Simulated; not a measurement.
Entries from a set of simulations; values are calculated unless marked as measured.

## A ladder of settings on glassy CaAl2SiO6 (160 atoms)

The cell holds 160 atoms: 32 Al, 16 Ca, 96 O and 16 Si. Its edges and angles: a = 12.599 Å, b = 12.599 Å, c = 12.599 Å, α = 90.0°, β = 90.0°, γ = 90.0°. 160 atoms (32 Al, 16 Ca, 96 O, 16 Si) placed at random at 2.9 g/cm^3, melted at 4500 K for 20 ps at fixed volume with the Morse and Coulomb pair potential with partial charges (Pedone, Malavasi, Menziani, Cormack and Segre, J. Phys. Chem. B 110, 11780 (2006)). Quenched from 4500 K to 300 K at 20 K/ps and fixed volume, held 5 ps.

| Item | Value |
| --- | --- |
| method | Kohn-Sham DFT, PBE, PAW (set soft_2), plane waves (and 3 further levels or steps) |
| program | unnamed code |
| settings of one run | cutoff 420 eV, 1×1×1 k-mesh, Fermi-Dirac occupations, smearing width 0.05 eV, threads 16, repeats 1×1×1, PAW set soft 2 |
| cost | 8 runs, 11 min in all on 16 threads of Arm Neoverse V2, shared host (the runs of this entry) |
| notes | One k-point samples the zone, so gaps and level spacings can miss the band edges. At 160 atoms the fastest of the runs at a preset level, support functions low, takes roughly 3.2 times the time of plane waves (whose run also made extra analyses, so the like-for-like ratio is larger), in 13 SCF cycles against 10. The highest filled and lowest empty levels differ by 3.13 eV (at Γ alone); a semilocal functional tends to put such gaps too low. In a disordered cell it changes from sample to sample, and tail or defect levels can set it. The pressure of 5.5 GPa is that of one thermal frame, in which the classical model’s bond lengths enter as well as the volume, without the kinetic term. Only the Γ point is sampled, in a cell whose shortest periodic width is 13 Å. |
| free energy per atom | -694.5477 eV/atom |
| pressure | 5.523 GPa |
| r.m.s. force component | 1.234 eV/Å |
| spacing of highest filled and lowest empty level | 3.131 eV |
| wall time of the 8 DFT runs | 11 min |

No finished run tests a higher cutoff or a denser k-mesh on its own, so convergence there is open. Of the numerical variants, support functions high (0.053 %), support functions low (0.071 %) and cutoff 350 eV (0.65 %) stay within 1 % of the reference; cutoff 250 eV (11 %) lies over 1 %. The change to norm-conserving potentials (1240 eV) moves the forces by 14 meV/Å r.m.s. (1.1 %). Left aside here: spin polarised (0.017 meV/Å) and magnetization.spin_polarized = true and starting moments = "other" (0.019 meV/Å).

[Hosts, paths, dates, database ids (printed as entryN), source tags and the programs' standing remarks are cut or masked in the printed files.]
